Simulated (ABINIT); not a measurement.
Two runs on SnO2 (Cassiterite).

The structure is tetragonal, space group P4_2/mnm (No. 136). The conventional cell has a = 4.738 Å, b = 4.738 Å, c = 3.187 Å, α = 90.00°, β = 90.00°, γ = 90.00°. Sn has 6 O at 2.05 to 2.06 Å nearest. O has 3 Sn at 2.05 to 2.06 Å nearest. Farther neighbours and most contacts between anions are not listed.

```xyz
6
Lattice="4.7380 0.0000 0.0000 0.0000 4.7380 0.0000 0.0000 0.0000 3.1865" Properties=species:S:1:pos:R:3 pbc="T T T"
Sn    0.0000    0.0000    0.0000
Sn    2.3690    2.3690    1.5933
O     1.4550    1.4550    0.0000
O     0.9140    3.8240    1.5933
O     3.2830    3.2830    0.0000
O     3.8240    0.9140    1.5933
```

The cell and positions come from the Crystallography Open Database and are kept as given unless a step says otherwise.

The first (ABINIT, G0W0 on PBE, norm-conserving files, 4×4×4 mesh, 81 bands, screening to 106.1 eV, Godby-Needs plasmon pole) moved the gap on the mesh from 1.28 eV to 2.79 eV.

What gap does the second give (ABINIT, evGW0 on PBE, norm-conserving files, 4×4×4 mesh, 81 bands, screening to 106.1 eV, Godby-Needs plasmon pole, carried to self-consistency)?

3.01 eV, that is +0.22 eV from the first. Updating the levels in G widens the gap a little.

The 4×4×4 mesh is coarse for this cell, which bears on the long-range parts of exchange and screening.

The many-body steps are scalar-relativistic: spin-orbit coupling is not in them.

Wall times in the study that this comes from, which may hold more runs than are used here (ABINIT, PBE, SnO2, 6 atoms, cutoff 42 Ha), all on 8 MPI ranks of Arm Neoverse V2, shared host:

| run | k-mesh | bands | screening cutoff | frequencies | runs | wall time |
| --- | --- | --- | --- | --- | --- | --- |
| SCF | 4×4×6 | – | – | – | 1 | 35 s |
| states at fixed density | 4×4×4 | 89 | – | – | 1 | 44 s |
| screening | 4×4×4 | 81 | 3.9 Ha | plasmon pole | 1 | 79 s |
| G0W0 self-energy | 4×4×4 | 81 | 3.9 Ha | plasmon pole | 1 | 4.5 s |
| evGW0 self-energy, one cycle | 4×4×4 | 81 | 3.9 Ha | plasmon pole | 3 | 3.6 min each |

Each time is that of one step. Some steps read the files of earlier runs, which need not all be listed here.

[Paths, hosts, dates, memory and timing lines, banners, echoed tables and standing remarks are left out of the program output.]

[Logs are printed without paths, hosts, clocks, repeated set-up lines and the standing remarks that a program may print on its own settings, such as how far it seeks lower states.]

[Runs of the session that timed out or met a known fault of the program may be left out.]

[Hosts, paths, dates, database ids (printed as entryN), source tags and the programs' standing remarks are cut or masked in the printed files.]

[G0W0 gaps are taken among the corrected bands and points alone; a level outside them can change the order at an edge.]

[Where the unnamed code stands beside ABINIT at settings called matched, ABINIT's density can come from a denser mesh and the files from another edition; pairs whose starting gaps differed by over 0.03 eV were left out, so agreement reads better than it is.]
